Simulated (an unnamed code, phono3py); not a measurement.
# HgS (Cinnabar, P3_221): solver, mesh and scattering choices in phono3py, part 6 of 6

Wanted: the sensitivity of κ of HgS (Cinnabar) to the choices of the transport step.

The unnamed code and phono3py 4.10.0; DFT PBE, scalar-relativistic, plane waves, PAW (the session's first sound run).

So far, κ at 300 K (W/m/K): step 3 (relaxation-time solution) 1.86; step 19 (Gaussian smearing, third order supercell 2×2×1, supercell 2×2×1 (run 2)) 1.88; step 21 (without the dipole term, third order supercell 2×2×1, supercell 2×2×1) 1.19; step 22 (a changed mass, third order supercell 2×2×1, supercell 2×2×1) 1.38; step 23 (mass disorder, third order supercell 2×2×1, supercell 2×2×1) 1.72.

### 24. A faulty attempt, third order supercell 2×2×1, supercell 2×2×1

Level of this step: DFT PBE, scalar-relativistic, plane waves, PAW; phono3py on the unnamed code's force constants (phono3py).

This input was changed on purpose, to see how the program answers.

Contents of phono3py.yaml:

```yaml
phono3py:
  version: "4.10.0"
  frequency_unit_conversion_factor: 15.633302
  symmetry_tolerance: 1.00000e-05

physical_unit:
  atomic_mass: "AMU"
  length: "angstrom"

space_group:
  type: "P3_221"
  number: 154
  Hall_symbol: "P 32 2\""

primitive_matrix:
- [  1.000000000000000,  0.000000000000000,  0.000000000000000 ]
- [  0.000000000000000,  1.000000000000000,  0.000000000000000 ]
- [  0.000000000000000,  0.000000000000000,  1.000000000000000 ]

supercell_matrix:
- [   2,   0,   0 ]
- [   0,   2,   0 ]
- [   0,   0,   1 ]

# [primitive_cell block left out]
unit_cell:
  lattice:
  - [     4.465201924797706,     0.000000000000000,     0.000000000000000 ] # a
  - [    -2.232600962398853,     3.866978299901986,     0.000000000000000 ] # b
  - [     0.000000000000000,     0.000000000000000,     9.758951253899999 ] # c
  points:
  - symbol: Hg # 1
    coordinates: [  0.769325661200000,  0.000000000000000,  0.666666666666667 ]
    mass: 200.592000
    reduced_to: 1
  - symbol: Hg # 2
    coordinates: [  0.000000000000000,  0.769325661200000,  0.333333333333333 ]
    mass: 200.592000
    reduced_to: 2
  - symbol: Hg # 3
    coordinates: [  0.230674338800000,  0.230674338800000,  0.000000000000000 ]
    mass: 200.592000
    reduced_to: 3
  - symbol: S # 4
    coordinates: [  0.446774780700000,  0.000000000000000,  0.166666666666667 ]
    mass: 32.060000
    reduced_to: 4
  - symbol: S # 5
    coordinates: [  0.000000000000000,  0.446774780700000,  0.833333333333333 ]
    mass: 32.060000
    reduced_to: 5
  - symbol: S # 6
    coordinates: [  0.553225219300000,  0.553225219300000,  0.500000000000000 ]
    mass: 32.060000
    reduced_to: 6

# [supercell block left out]
phonon_supercell_matrix:
- [   2,   0,   0 ]
- [   0,   2,   0 ]
- [   0,   0,   1 ]

# [phonon_primitive_cell block left out]
# [phonon_supercell block left out]
nac:
  born_effective_charge:
  - # 1 (Hg)
    - [  0.925609239856292,  0.000000000000000,  0.000000000000000 ]
    - [  0.000000000000000,  1.883785317413608,  0.145232903355379 ]
    - [  0.000000000000000,  0.914338916638831,  2.049725641211024 ]
  - # 2 (Hg)
    - [  1.644241298024280,  0.414902412231582, -0.125775383771129 ]
    - [  0.414902412231582,  1.165153259245621, -0.072616451677690 ]
    - [ -0.791840729477970, -0.457169458319416,  2.049725641211024 ]
  - # 3 (Hg)
    - [  1.644241298024280, -0.414902412231582,  0.125775383771129 ]
    - [ -0.414902412231582,  1.165153259245621, -0.072616451677690 ]
    - [  0.791840729477970, -0.457169458319416,  2.049725641211024 ]
  - # 4 (S)
    - [ -1.339485540350419,  0.000000000000000,  0.000000000000000 ]
    - [  0.000000000000000, -1.469909016919481, -0.007623402417576 ]
    - [  0.000000000000000,  0.199573763225064, -2.049725641211025 ]
  - # 5 (S)
    - [ -1.437303147777216, -0.056475021979346,  0.006602060156892 ]
    - [ -0.056475021979346, -1.372091409492684,  0.003811701208788 ]
    - [ -0.172835948881766, -0.099786881612532, -2.049725641211026 ]
  - # 6 (S)
    - [ -1.437303147777216,  0.056475021979346, -0.006602060156892 ]
    - [  0.056475021979346, -1.372091409492684,  0.003811701208788 ]
    - [  0.172835948881766, -0.099786881612532, -2.049725641211025 ]
  dielectric_constant:
    - [  5.557940479232872,  0.000000000000000,  0.000000000000000 ]
    - [  0.000000000000000,  5.557940479232870,  0.000000000000000 ]
    - [  0.000000000000000,  0.000000000000000,  7.710251216933109 ]
  unit_conversion_factor: 14.399645
```

Launch:

```sh
phono3py phono3py.yaml --mesh 1 1 1 --br --ts 300
```

Log:

```text
[banner, memory and clock lines left out]
Rust backend (phonors) using rayon (8 threads).
Running in phono3py.load mode.
Spglib version 2.8.0
----------------------------- General settings -----------------------------
Run mode: conductivity-RTA
HDF5 data compression filter: gzip
Crystal structure was read from "phono3py.yaml".
Supercell (dim): [2 2 1]
Phonon supercell (dim-fc2): [2 2 1]
Primitive matrix:
  [1. 0. 0.]
  [0. 1. 0.]
  [0. 0. 1.]
Spacegroup: P3_221 (154)
Use -v option to watch primitive cell, unit cell, and supercell structures.
NAC parameters were read from "phono3py.yaml".
fc3 was read from "fc3.hdf5".
fc2 was read from "fc2.hdf5".
----------------------------- Force constants ------------------------------
Max drift of fc3: 0.00000300 (xxx) 0.00000300 (xxx) 0.00000300 (xxx)
Max drift of fc2: 0.00000500 (yy) 0.00000500 (yy)
--------------------------- Calculation settings ---------------------------
Non-analytical term correction (NAC): True
NAC unit conversion factor:  14.39964
BZ integration: Tetrahedron-method
Temperature:  300.0
Cutoff frequency: 0.01
Mesh sampling: [ 1 1 1 ]
Generating grid system ... [ 1 1 1 ]
fc3-r2q-transformation over three atoms: True
--------------------------- Phonon calculations ----------------------------
  PRB 50, 13035(R) (1994), PRB 55, 10355 (1997)
  G-cutoff distance: 0.75, Number of G-points: 309, Lambda: 0.20
Running harmonic phonon calculations...
-------------------- Lattice thermal conductivity (RTA) --------------------
Running heat capacity calculations...
Running velocity calculations...
======================= Grid point 0 (1/1) =======================
q-point: ( 0.00  0.00  0.00)
Boundary mean free path (millimeter): 1000.000
Number of triplets: 1
Frequency     group velocity (x, y, z)     |gv|
   0.001   (   0.000    0.000    0.000)    0.000
   0.001   (   0.000    0.000   -0.000)    0.000
   0.002   (   0.000   -0.000    0.000)    0.000
   1.015   (   0.000    0.000    0.000)    0.000
   1.168   (   0.000    0.000    0.000)    0.000
   1.168   (   0.000    0.000    0.000)    0.000
   1.477   (   0.000    0.000   -0.000)    0.000
   2.326   (   0.000    0.000   -0.000)    0.000
   2.326   (   0.000    0.000   -0.000)    0.000
   2.354   (  -0.000    0.000    0.000)    0.000
   2.816   (   0.000    0.000   -0.000)    0.000
   2.816   (   0.000    0.000    0.000)    0.000
   8.098   (   0.000    0.000    0.000)    0.000
   8.715   (   0.000    0.000    0.000)    0.000
   8.715   (   0.000    0.000    0.000)    0.000
  10.151   (   0.000    0.000    0.000)    0.000
  10.151   (   0.000    0.000   -0.000)    0.000
  10.155   (   0.000    0.000    0.000)    0.000
=================== End of collection of collisions ===================
----------- Thermal conductivity (W/m-k) with tetrahedron method -----------
#  T(K)        xx         yy         zz         yz         xz         xy
  300.0       0.000      0.000      0.000      0.000      0.000     -0.000

Thermal conductivity related properties were written into
"kappa-m111.hdf5".
Summary of calculation was written in "phono3py.yaml".
```

Elapsed: 0.48 s, on 8 threads of Arm Neoverse V1, shared host; peak memory 0.09 GiB; 0.48 s of CPU time.

The run finished. A setting was moved off its sound value on purpose, so it serves as a test and not as the result.

The fault put into the input: one q point, with which κ at 300 K comes out at 3.1e-9 W/(m K).

### 25. Outcome

| Quantity | Value |
| --- | --- |
| κ at 300 K, RTA, natural isotopes, mesh 13×13×5 | 1.86 W/m/K |
| κ at 300 K, RTA, pure, mesh 13×13×5 | 1.91 W/m/K |
| κ at 300 K, LBTE, mesh 13×13×5 | 1.91 W/m/K |
| κ at 300 K, with coherences, mesh 13×13×5 | 1.91 W/m/K |
| κ at 300 K, no dipole term, mesh 13×13×5 | 1.19 W/m/K |

In words: On these constants κ of HgS (Cinnabar) at 300 K is 1.86 W/(m K) in the base run, by relaxation time; smearing and coherences move that between 1.86 and 1.91. The full solution gives 1.91 W/(m K) (phono3py, mesh 13×13×5). On the same constants and mesh the unnamed code's figure, which includes its coherence part, and phono3py's, which doesn't, differ by up to 10 %; with phono3py's own coherence part added, which is defined differently, the largest difference is 0.70 %. The last step of the mesh series (19x19x7 to 23x23x9) moves κ at 300 K by +1.7 %, while the coarsest mesh gives 30 % of the densest value. Normal processes make 54 % of the three-phonon scattering at 300 K, weighting modes by their heat capacity. A boundary length of 0.01 µm leaves 35 % of κ at 300 K. A boundary length of 0.1 µm leaves 74 % of κ at 300 K. Scaling the mass of Hg by 3 at fixed force constants, a model exercise, multiplies the isotope-free κ by 0.721. A mass variance of 0.003 on the S sites, typed in place of the natural one, gives 93 % of the base value.

[Logs are printed without paths, hosts, clocks, repeated set-up lines and the standing remarks that a program may print on its own settings, such as how far it seeks lower states.]

[Hosts, paths, dates, database ids (printed as entryN), source tags and the programs' standing remarks are cut or masked in the printed files.]

[A step with changed settings may run another functional than the one named; its input shows which.]
